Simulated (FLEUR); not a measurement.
# Magnetic state of CrCl3 from several starts, part 3 of 3

Does CrCl3 prefer parallel or opposed moments?

FLEUR MaX-R8.1; PBE with U = 3.5 eV on Cr d; all-electron FLAPW, Dirac cores, scalar-relativistic bands.

So far, largest spin moment in the muffin-tin sphere (μB): step 2 (start 1: ferro ++) 3.08; step 3 (start 2: antiferro +-) 3.03.

### 5. Spin–orbit coupling, moments along [001]

Level of this step: PBE with U = 3.5 eV on Cr d; all-electron FLAPW, Dirac cores, scalar-relativistic bands with spin-orbit coupling (FLEUR).

Spin–orbit coupling ties the spins to the lattice and lets orbital moments form.

A new self-consistent run of the start ferro ++; the cell is turned so that this axis lies along z.

Input file inp.xml:

```
<?xml version="1.0" encoding="UTF-8" standalone="no"?>
<fleurInput fleurInputVersion="0.39">
   <comment>
      CrCl3
   </comment>
   <calculationSetup>
      <cutoffs Kmax="4.39" Gmax="13.2" GmaxXC="13.2" numbands="230"/>
      <scfLoop itmax="120" minDistance="0.0001" maxIterBroyd="15" imix="Anderson" alpha="0.05" precondParam="0.0" spinf="2.0" sdNocoIR="T"/>
      <coreElectrons ctail="T" frcor="F" kcrel="0" coretail_lmax="0"/>
      <xcFunctional name="pbe" relativisticCorrections="F"/>
      <magnetism jspins="2"/>
      <soc l_soc="T" theta="0.0" phi="0.0" spav="F"/>
      <expertModes spex="0" secvar="F"/>
      <geometryOptimization l_f="F" forcealpha="1.0" forcemix="BFGS" epsdisp="0.00001" epsforce="0.00001"/>
      <ldaU l_linMix="F" mixParam="0.05" spinf="1.0"/>
   </calculationSetup>
   <cell>
      <bzIntegration valenceElectrons="70.0" mode="hist" fermiSmearingEnergy="0.00367493">
         <kPointListSelection listName="default-1"/>
         <xi:include xmlns:xi="http://www.w3.org/2001/XInclude" href="kpts.xml"> </xi:include>
      </bzIntegration>
      <xi:include xmlns:xi="http://www.w3.org/2001/XInclude" href="sym.xml"> </xi:include>
      <bulkLattice scale="1.0">
         <bravaisMatrix>
            <row-1>    5.6655029147290117     3.2709796329148428    11.2660490107755340</row-1>
            <row-2>   -5.6655029147290117     3.2709796329148428    11.2660490107755340</row-2>
            <row-3>    0.0000000000000000    -6.5419592658296857    11.2660490107755340</row-3>
         </bravaisMatrix>
      </bulkLattice>
   </cell>
   <atomSpecies>
      <species name="Chromium (3.001" element="Cr" atomicNumber="24">
         <mtSphere radius="2.62" gridPoints="867" logIncrement="0.014"/>
         <atomicCutoffs lmax="10" lnonsphr="8"/>
         <electronConfig flipSpins="F">
            <coreConfig>(1s1/2) (2s1/2) (2p1/2) (2p3/2)</coreConfig>
            <valenceConfig>(3s1/2) (3p1/2) (3p3/2) (4s1/2) (3d3/2) (3d5/2)</valenceConfig>
            <stateOccupation state="(4s1/2)" spinUp="0.5" spinDown="0.5"/>
            <stateOccupation state="(3d3/2)" spinUp="1.0005" spinDown="0.9995"/>
            <stateOccupation state="(3d5/2)" spinUp="3.0" spinDown="0.0"/>
         </electronConfig>
         <energyParameters s="4" p="4" d="3" f="4"/>
         <ldaU l="2" U="3.5" J="0.0" l_amf="F"/>
         <lo type="SCLO" l="0" n="3" eDeriv="0"/>
         <lo type="SCLO" l="1" n="3" eDeriv="0"/>
      </species>
      <species name="Chlorine (Cl)" element="Cl" atomicNumber="17">
         <mtSphere radius="1.71" gridPoints="565" logIncrement="0.02"/>
         <atomicCutoffs lmax="6" lnonsphr="4"/>
         <electronConfig flipSpins="F">
            <coreConfig>(1s1/2) (2s1/2) (2p1/2) (2p3/2)</coreConfig>
            <valenceConfig>(3s1/2) (3p1/2) (3p3/2)</valenceConfig>
            <stateOccupation state="(3p1/2)" spinUp="0.833333" spinDown="0.833333"/>
            <stateOccupation state="(3p3/2)" spinUp="1.666667" spinDown="1.666667"/>
         </electronConfig>
         <energyParameters s="3" p="3" d="3" f="4"/>
      </species>
   </atomSpecies>
   <atomGroups>
      <atomGroup species="Chromium (3.001">
         <relPos label="                   1">.3334694100 .3334694100 .3334694100</relPos>
         <relPos label="                   2">-.3334694100 -.3334694100 -.3334694100</relPos>
         <force calculate="T" relaxXYZ="TTT"/>
      </atomGroup>
      <atomGroup species="Chlorine (Cl)">
         <relPos label="                   3">-.2810078000 .0743753200 .4306540800</relPos>
         <relPos label="                   4">-.0743753200 -.4306540800 .2810078000</relPos>
         <relPos label="                   5">.0743753200 .4306540800 -.2810078000</relPos>
         <relPos label="                   6">-.4306540800 .2810078000 -.0743753200</relPos>
         <relPos label="                   7">.2810078000 -.0743753200 -.4306540800</relPos>
         <relPos label="                   8">.4306540800 -.2810078000 .0743753200</relPos>
         <force calculate="T" relaxXYZ="TTT"/>
      </atomGroup>
   </atomGroups>
   <output dos="F" band="F" slice="F">
      <bandDOS minEnergy="-.5*Htr" maxEnergy="0.5*Htr" sigma="0.015" storeEVData="T"/>
      <plotting iplot="0" polar="F">
         <plot TwoD="T" vec1="  1.0  0.0  0.0" vec2="  0.0  1.0  0.0" vec3="  0.0  0.0  1.0" zero="  0.0  0.0  0.0" file="plot"/>
      </plotting>
      <moessbauerParams electricFieldGradient="F" isomerShift="F" coreHyperfine="F" valenceHyperfine="F"/>
   </output>
</fleurInput>
```

Input file crystal.txt:

```
CrCl3
&input film=F cartesian=F /
2.99805503082  1.73092787909  5.96173639350
-2.99805503082  1.73092787909  5.96173639350
0.00000000000  -3.46185575818  5.96173639350
1.8897261246
1.0 1.0 1.0

8
24 0.33346941000  0.33346941000  0.33346941000 : 3.001
24 0.66653059000  0.66653059000  0.66653059000 : 3.001
17 0.71899220000  0.07437532000  0.43065408000
17 0.92562468000  0.56934592000  0.28100780000
17 0.07437532000  0.43065408000  0.71899220000
17 0.56934592000  0.28100780000  0.92562468000
17 0.28100780000  0.92562468000  0.56934592000
17 0.43065408000  0.71899220000  0.07437532000

&soc 0.0000000 0.0000000 /
&kpt div1=6 div2=6 div3=6 gamma=T /
```

Launch:

```bash
$ OMP_NUM_THREADS=1 inpgen -f crystal.txt > inpgen.log  # inp.xml is then edited as shown
$ OMP_NUM_THREADS=1 mpirun -n 8 fleur_MPI > fleur.log
```

What it wrote:

```text
[banner, memory and clock lines left out]
Welcome to FLEUR        (www.flapw.de)
      MaX-Release 8.1          (www.max-centre.eu)

 ========== k-point set info ==========
 Selected k-point list: default-1
 k-point list type: mesh
 6 x 6 x 6
 Number of k points: 40

 [... set-up left out ...]
 no density matrix found ... skipping LDA+U
 Reset of history
 Iteration:     1   Distance:      18.73574086 me/bohr^3
 Iteration:     2   Distance:      16.65093219 me/bohr^3
 Iteration:     3   Distance:      14.43609592 me/bohr^3
 Iteration:     4   Distance:       9.06837267 me/bohr^3
 Iteration:     5   Distance:      11.27356847 me/bohr^3
 Iteration:     6   Distance:       2.25372315 me/bohr^3
 Iteration:     7   Distance:       1.58544783 me/bohr^3
 Iteration:     8   Distance:       1.09014694 me/bohr^3
 Iteration:     9   Distance:       0.41314937 me/bohr^3
 Iteration:    10   Distance:       0.15097994 me/bohr^3
 Iteration:    11   Distance:       0.15188904 me/bohr^3
 Iteration:    12   Distance:       0.08779551 me/bohr^3
 Iteration:    13   Distance:       0.03437513 me/bohr^3
 Iteration:    14   Distance:       0.02684541 me/bohr^3
 Iteration:    15   Distance:       0.01894948 me/bohr^3
 Iteration:    16   Distance:       0.00262757 me/bohr^3
 Iteration:    17   Distance:       0.00245129 me/bohr^3
 Iteration:    18   Distance:       0.00119157 me/bohr^3
 Iteration:    19   Distance:       0.00034351 me/bohr^3
 Iteration:    20   Distance:       0.00019992 me/bohr^3
 Iteration:    21   Distance:       0.00012469 me/bohr^3
 Iteration:    22   Distance:       0.00008821 me/bohr^3

 ********************************************************************
 Run finished successfully
 Stop message:
   all done
 ********************************************************************

--- out.xml (last complete iteration) ---
<iteration numberForCurrentRun="   22" overallNumber="   22">
         [... left out ...]
         <bandgap value="2.6169984532" units="eV"/>
         <sumValenceSingleParticleEnergies value="-33.6829204510" units="Htr"/>
         <FermiEnergy value="0.0620658254" units="Htr"/>
         [... left out ...]
         <magneticMomentsInMTSpheres units="muBohr">
            <globalMagMoment atomType="1" vec="0.00000   0.00000   3.07818"/>
            <globalMagMoment atomType="2" vec="0.00000   0.00000  -0.03778"/>
         </magneticMomentsInMTSpheres>
         <orbitalMomentsInMTSpheres units="muBohr">
            <globalMagMoment atomType="1" vec="0.00000   0.00000  -0.02716"/>
            <globalMagMoment atomType="2" vec="0.00000   0.00000   0.00033"/>
         </orbitalMomentsInMTSpheres>
         [... left out ...]
         <totalEnergy value="    -4870.9722668146" units="Htr">
            <sumOfEigenvalues value="    -2796.6149933977">
               <coreElectrons value="-2762.9320729467"/>
               <valenceElectrons value="-33.6829204510"/>
            </sumOfEigenvalues>
         [... left out ...]
            <freeEnergy value="-4870.9722668146"/>
            <extrapolationTo0K value="-4870.9722668146"/>
         </totalEnergy>
         [... left out ...]
         <ldaUDensityMatrixConvergence>
            <distance spin="1" distance="0.000005"/>
            <distance spin="2" distance="0.000001"/>
         </ldaUDensityMatrixConvergence>
         <densityConvergence units="me/bohr^3">
            <chargeDensity spin="1" distance="0.0000525257"/>
            <chargeDensity spin="2" distance="0.0000442405"/>
            <overallChargeDensity distance="0.0000882057"/>
            <spinDensity distance="0.0000406460"/>
         </densityConvergence>
      </iteration>
```

Run time: 23 min. Hardware: 8 MPI ranks of Arm Neoverse V2, shared host; peak memory 2.8 GiB; 3.1 h of CPU time.

Spin moment in the muffin-tin sphere by atom:

```tsv
atom	spin moment in the muffin-tin sphere (μB)
Cr1	3.08
Cr2	3.08
Cl3	-0.04
Cl4	-0.04
Cl5	-0.04
Cl6	-0.04
Cl7	-0.04
Cl8	-0.04
```

Numbers from this step:

- free energy: -132545.9077 eV
- program's band gap on this mesh (in a metal only a level spacing): 2.617 eV
- magnetization: 6.000 μB
- final state: ferromagnetic
- orbital moment along the spin: -0.02716 μB

Orbital moment in the sphere, along the spin axis by atom:

```tsv
atom	orbital moment in the sphere, along the spin axis (μB)
Cr1	-0.0272
Cr2	-0.0272
Cl3	0.0003
Cl4	0.0003
Cl5	0.0003
Cl6	0.0003
Cl7	0.0003
Cl8	0.0003
```

### 6. Outcome

```
lowest state found                                                          : ferromagnetic (typed ferro ++)
largest site spin moment                                                    : 3.08 μB
next finished state                                                         : antiferromagnetic, 15.3 meV a seeded atom higher
orbital moment on the atom of largest spin, along its spin (spin–orbit run) : -0.0272 μB
```

The lowest state found is ferromagnetic, reached from the start ferro ++, with moments up to 3.08 μB. The next finished state costs 15 meV a seeded atom. On the atom of largest spin the orbital moment is almost quenched. Only 2 starts were tried; other patterns of signs, canted and longer-period orders were not.

[Logs and program files are shortened in this print: banners, set-up blocks, solver, clock and traceback lines can be left out without a mark of their own.]

[Logs are printed without paths, hosts, clocks, repeated set-up lines and the standing remarks that a program may print on its own settings, such as how far it seeks lower states.]

[Hosts, paths, dates, database ids (printed as entryN), source tags and the programs' standing remarks are cut or masked in the printed files.]

[Where a cell is said to come from a database of computed structures, the database is the Materials Project.]
